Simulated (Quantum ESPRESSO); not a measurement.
# MgO (Periclase): modes at Γ and the response to a field

Which modes does MgO (Periclase) have at the zone centre?

Program: Quantum ESPRESSO 7.5. Level of theory: DFT LDA, scalar-relativistic, plane waves, PseudoDojo norm-conserving pseudopotentials. Results are calculated unless marked as measured.

**Measured values to reproduce.**

“Band gap bowing in NixMg1−xO” (2016, pmc:4977526) quotes from earlier work for MgO, rock-salt (unstrained reference value): lattice constant a (cubic lattice constant, quoted from earlier experiment) 4.212 Å [literature experimental value used as input for Vegard's law in the calculations; sample …].

For MgO, rocksalt (wedged single crystal slab, 295 K), “Infrared Optical Properties of Ferropericlase (Mg1-xFexO): Experiment and Theory” (2007, arxiv:0704.2267) gives, by infrared reflectance, oscillator fit: ε∞ (high-frequency dielectric constant) 2.95 ± 0.1; infrared mode (TO phonon at Gamma (T1u)) 396.5 cm⁻¹.

Most raw output is cut from this account.

The database entry behind the starting cell differs from later determinations by our own check (about 0.1 % long), so it need not match the best structure at ambient conditions.

## (1) The starting structure

The structure is cubic, space group Fm-3m (No. 225). The conventional cell has a = 4.217 Å, b = 4.217 Å, c = 4.217 Å, α = 90.00°, β = 90.00°, γ = 90.00°. Nearest to Mg lie 6 O at 2.11 Å. Nearest to O lie 6 Mg at 2.11 Å. Farther neighbours and most contacts between anions are not listed.

## (2) A first look

A cheap run with smearing and empty bands tells whether the crystal has a gap, which decides between fixed occupations and smearing later on.

File probe.in:

```
&CONTROL
  calculation = 'scf'
  prefix      = 'x'
  outdir      = './tmp'
  pseudo_dir  = './pseudo'
  tprnfor     = .true.
  tstress     = .true.
  verbosity   = 'high'
/
&SYSTEM
  ibrav       = 0
  nat         = 2
  ntyp        = 2
  ecutwfc     = 92.0
  occupations = 'smearing'
  smearing    = 'gaussian'
  degauss     = 0.01
/
&ELECTRONS
  conv_thr         = 1.0d-07
  mixing_beta      = 0.7
  electron_maxstep = 100
/
ATOMIC_SPECIES
 Mg     24.3050  Mg.upf
 O      15.9990  O.upf
CELL_PARAMETERS angstrom
    -2.108500000    0.000000000    2.108500000
     0.000000000    2.108500000    2.108500000
    -2.108500000    2.108500000    0.000000000
ATOMIC_POSITIONS crystal
 Mg     0.000000000   0.000000000   0.000000000
 O      0.500000000   0.500000000   0.500000000
K_POINTS automatic
 8 8 8 0 0 0
```

Started as:

```
$ OMP_NUM_THREADS=1 mpirun -n 4 pw.x -nk 4 -in probe.in > probe.out
```

It took 3 s on 4 MPI ranks of Arm Neoverse V1, shared host; 12 s of CPU time.

Read from the output:

```yaml
volume_per_atom: 9.374 Å³
pressure: -6.473 GPa
gap_on_the_k_mesh: 4.655 eV
```

A gap of 4.7 eV opens on this mesh, so the crystal is taken as an insulator; the start stands at -6.5 GPa.

## (3) Relaxation

The relaxation runs at a cutoff a fifth above that of the response, since stress converges more slowly with the basis than frequencies do. Forces and stress are brought to rest with tight thresholds.

File relax.in:

```
&CONTROL
  calculation   = 'vc-relax'
  prefix        = 'x'
  outdir        = './tmp'
  pseudo_dir    = './pseudo'
  tprnfor       = .true.
  tstress       = .true.
  forc_conv_thr = 2.0d-05
  etot_conv_thr = 1.0d-07
  nstep         = 40
/
&SYSTEM
  ibrav       = 0
  nat         = 2
  ntyp        = 2
  ecutwfc     = 110
  occupations = 'fixed'
  nbnd        = 10
/
&ELECTRONS
  conv_thr         = 1.0d-11
  mixing_beta      = 0.7
  electron_maxstep = 100
/
&IONS
/
&CELL
  press_conv_thr = 0.2
/
ATOMIC_SPECIES
 Mg     24.3050  Mg.upf
 O      15.9990  O.upf
CELL_PARAMETERS angstrom
    -2.108500000    0.000000000    2.108500000
     0.000000000    2.108500000    2.108500000
    -2.108500000    2.108500000    0.000000000
ATOMIC_POSITIONS crystal
 Mg     0.000000000   0.000000000   0.000000000
 O      0.500000000   0.500000000   0.500000000
K_POINTS automatic
 8 8 8 0 0 0
```

Started as:

```
$ OMP_NUM_THREADS=1 mpirun -n 4 pw.x -nk 4 -in relax.in > relax.out
```

The job ended after 17 s (4 MPI ranks; 70 s of CPU time).

Step by step:

```csv
step,energy less that of the first step (eV),largest force (eV/Å),pressure (GPa),volume (Å³)
1,0.0000,0.0000,-6.43,18.75
2,-0.0149,0.0000,-1.30,18.14
3,-0.0155,0.0000,0.09,17.99
4,-0.0155,0.0000,0.00,18.00
5,-0.0155,0.0000,0.00,18.00
6,-0.0155,0.0000,0.00,18.00
```

```csv
"conventional cell, symmetrised",before,after,change
a (Å),4.217,4.160,-1.3 %
b (Å),4.217,4.160,-1.3 %
c (Å),4.217,4.160,-1.3 %
volume (Å³/atom),9.37,9.00,-4.0 %
```

The relaxed structure:

```cif
data_structure
_symmetry_space_group_name_H-M 'P 1'
_symmetry_Int_Tables_number 1
_cell_length_a 2.9418
_cell_length_b 2.9418
_cell_length_c 2.9418
_cell_angle_alpha 60.000
_cell_angle_beta 60.000
_cell_angle_gamma 60.000
_cell_volume 18.00
loop_
_atom_site_label
_atom_site_type_symbol
_atom_site_fract_x
_atom_site_fract_y
_atom_site_fract_z
_atom_site_occupancy
Mg1 Mg 0.00000 0.00000 0.00000 1
O2 O 0.50000 0.50000 0.50000 1
```

The last row of the table of steps is pw.x's closing run on a basis chosen anew for the final cell, so its energy can jump.

Numbers from this step:

* volume per atom: 9.001 Å³
* pressure: 0.002 GPa
* gap on the k-mesh: 5.062 eV

The volume changes by -4.0 % from the cell with which this run began.

## (4) Self-consistent run for the response

Perturbation theory inherits every error of the wavefunctions, so the threshold is set near the limit of the arithmetic. With a gap, occupations are fixed, which also allows the response to an electric field.

File scf.in:

```
&CONTROL
  calculation = 'scf'
  prefix      = 'x'
  outdir      = './tmp'
  pseudo_dir  = './pseudo'
  tprnfor     = .true.
  tstress     = .true.
/
&SYSTEM
  ibrav       = 0
  nat         = 2
  ntyp        = 2
  ecutwfc     = 92.0
  occupations = 'fixed'
  nbnd        = 10
/
&ELECTRONS
  conv_thr         = 1.0d-12
  mixing_beta      = 0.7
  electron_maxstep = 100
/
ATOMIC_SPECIES
 Mg     24.3050  Mg.upf
 O      15.9990  O.upf
CELL_PARAMETERS angstrom
    -2.080156975    0.000000000    2.080156975
     0.000000000    2.080156975    2.080156975
    -2.080156975    2.080156975    0.000000000
ATOMIC_POSITIONS crystal
 Mg     0.000000000   0.000000000   0.000000000
 O      0.500000000   0.500000000   0.500000000
K_POINTS automatic
 8 8 8 0 0 0
```

Started as:

```
$ OMP_NUM_THREADS=1 mpirun -n 4 pw.x -nk 4 -in scf.in > scf.out
```

The job ended after 3.8 s (4 MPI ranks; 15 s of CPU time).

Numbers from this step:

* pressure: -0.008 GPa

The cell stands at -0.008 GPa, close enough for phonons.

## (5) Zone-centre response

At q = 0 one unit cell holds all displacements; symmetry groups them into irreducible representations that are solved one by one. The response to a field gives ε∞ and the Born charges, which polar modes need.

File ph.in:

```
phonons
&INPUTPH
  prefix = 'x'
  outdir = './tmp'
  fildyn = 'g.dyn'
  tr2_ph = 1.0d-18
  epsil  = .true.
/
0.000000000000 0.000000000000 0.000000000000
```

Started as:

```
$ OMP_NUM_THREADS=1 mpirun -n 4 ph.x -nk 4 -in ph.in > ph.out
```

Run time: 57 s. Hardware: 4 MPI ranks; 3.8 min of CPU time.

Read from the output:

| Quantity | Value |
| --- | --- |
| miss of the charge sum rule | 4.00e-4 e |
| largest acoustic frequency at the zone centre before the sum rule | 3.1 cm⁻¹ |
| highest optical zone-centre mode (no LO-TO term) | 409.1 cm⁻¹ |
| lowest optical zone-centre mode | 409.1 cm⁻¹ |
| mean high-frequency dielectric constant | 3.171 |
| largest Born charge in size (third of the trace) | 1.972 e |

Born charge (rows field, columns displacement), before the sum rule (e), principal values of the symmetric part by kind of site:

```csv
atom,atoms with these values,low,middle,high,mean
Mg1,1,1.97,1.97,1.97,1.97
O2,1,-1.97,-1.97,-1.97,-1.97
```

In full for O2:

```
-1.97  0.00  0.00
 0.00 -1.97  0.00
 0.00  0.00 -1.97
```

High-frequency dielectric tensor:

```
3.17 0.00 0.00
0.00 3.17 0.00
0.00 0.00 3.17
```

The acoustic modes at Γ come out as far as 3.1 cm⁻¹ from zero, where they should vanish, a small numerical error; the Born charges miss their sum rule by 4.0e-4 e, which is good.

## (6) Zone-centre analysis

A rigid shift of the crystal must cost nothing, but grids and finite bases break this; the acoustic sum rule is imposed before the matrix is diagonalised again. With Born charges the intensities follow, and the static dielectric tensor.

File dynmat.in:

```
&INPUT
  fildyn = 'g.dyn'
  asr    = 'simple'
  fileig = 'dynmat.eig'
  lperm  = .true.
/
```

Started as:

```
$ dynmat.x -in dynmat.in > dynmat.out
```

Elapsed: 0.45 s, on 1 thread.

Read from the output:

- mean static dielectric constant: 9.753

Unit eigenvectors of the mass-weighted matrix after the sum rule; no LO-TO term. The modes at Γ (shares of kinetic energy by element, %):

```csv
mode,frequency (cm⁻¹),symmetry,Mg %,O %
1,0.0,acoustic,60,40
2,0.0,acoustic,60,40
3,0.0,acoustic,60,40
4,409.1,T1u,40,60
5,409.1,T1u,40,60
6,409.1,T1u,40,60
```

Displacements in mode 5 (409.1 cm⁻¹), the largest set to 1:
```
Mg1  0.00  0.00 -0.66
O2   0.00  0.00  1.00
```

Degenerate modes summed, no LO-TO term. Infrared lines, with heights relative to the strongest:

```csv
position (cm⁻¹),lines merged,label,"IR intensity, relative"
409,3,T1u,100
```

Static dielectric tensor (ions relaxed, fixed cell):

```
9.75 0.00 0.00
0.00 9.75 0.00
0.00 0.00 9.75
```

The rule moves no optical mode by more than 0.1 cm⁻¹.

## (7) The LO-TO splitting (1 0 0)

A longitudinal polar mode sets up a macroscopic field that stiffens it; the term hangs on the direction from which q goes to zero.

File dynmat.in:

```
&INPUT
  fildyn = 'g.dyn'
  asr    = 'simple'
  fileig = 'dynmat.eig'
  q(1)   = 1.0
  q(2)   = 0.0
  q(3)   = 0.0
/
```

Started as:

```
$ dynmat.x -in dynmat.in > dynmat.out
```

Elapsed: 0.45 s, on 1 thread.

Numbers from this step:

```
highest mode moved by the LO-TO term : 717.4 cm⁻¹
```

Zone-centre frequencies as printed; negative means imaginary. Modes:

```csv
mode,frequency (cm⁻¹)
1,0
2,0
3,0
4,409.1
5,409.1
6,717.4
```

The field moves one mode, from 409 to 717 cm⁻¹; the others stay.

## (8) Summary of results

| Quantity | Value |
| --- | --- |
| space group after relaxation | Fm-3m |
| volume per atom | 9.00 Å³ |
| gap on the k-mesh | 5.06 eV |
| highest optical zone-centre mode (no LO-TO term) | 409.1 cm⁻¹ |
| highest mode moved by the LO-TO term | 717.4 cm⁻¹ |
| mean high-frequency dielectric constant | 3.17 |
| largest Born charge in size (third of the trace) | 1.97 e |
| mean static dielectric constant | 9.75 |
| imaginary optical modes at the zone centre (no q mesh in this session) | none |

**Reading.** At the LDA level the optical modes of MgO (Periclase) at the zone centre (no LO-TO term) lie at 409 cm⁻¹. Along the directions run, the highest mode that the macroscopic field moves lies at 717 cm⁻¹. Lattice motion raises the mean dielectric constant from 3.171 to 9.753. The Born charge of O is -1.972 e against a formal charge of -2, close to the ionic value. The Lyddane-Sachs-Teller relation holds: (ωLO/ωTO)² is 3.08 and ε₀/ε∞ is 3.08. These are harmonic frequencies at zero temperature: anharmonic shifts and linewidths and thermal expansion are left out.

Calculation against experiment:

| quantity | measured | LDA PseudoDojo norm-conserving, Quantum ESPRESSO |
| --- | --- | --- |
| lattice constant a (Å) | 4.212 | 4.160 (-1.2 %) |
| ε∞ (mean of the tensor) | 2.95 | 3.17 (+7.5 %) |
| infrared mode, TO phonon at Gamma (T1u) (cm⁻¹) | 396.5 | 409 (+3.2 %) |

Measured values from pmc:4977526 (2016) and arxiv:0704.2267 (2007).

How well it matches: The lattice constant a is off by -1.2 %: fair agreement. The ε∞ is off by +7.5 %: fair agreement. The infrared mode is off by +3.2 %: fair agreement. The grades are ours: good and fair within 0.7 and 1.5 % for the lattice constant a, 7 and 18 % for the ε∞ and 3 and 7 % for the infrared mode. Zero-point motion and thermal expansion (measured at up to 295 K) are not in the computed lattice constants and infrared mode.

[Host names and launcher messages were left out of these logs when they were recorded.]

[Logs are printed without paths, hosts, clocks, repeated set-up lines and the standing remarks that a program may print on its own settings, such as how far it seeks lower states.]

[Hosts, paths, dates, database ids (printed as entryN), source tags and the programs' standing remarks are cut or masked in the printed files.]
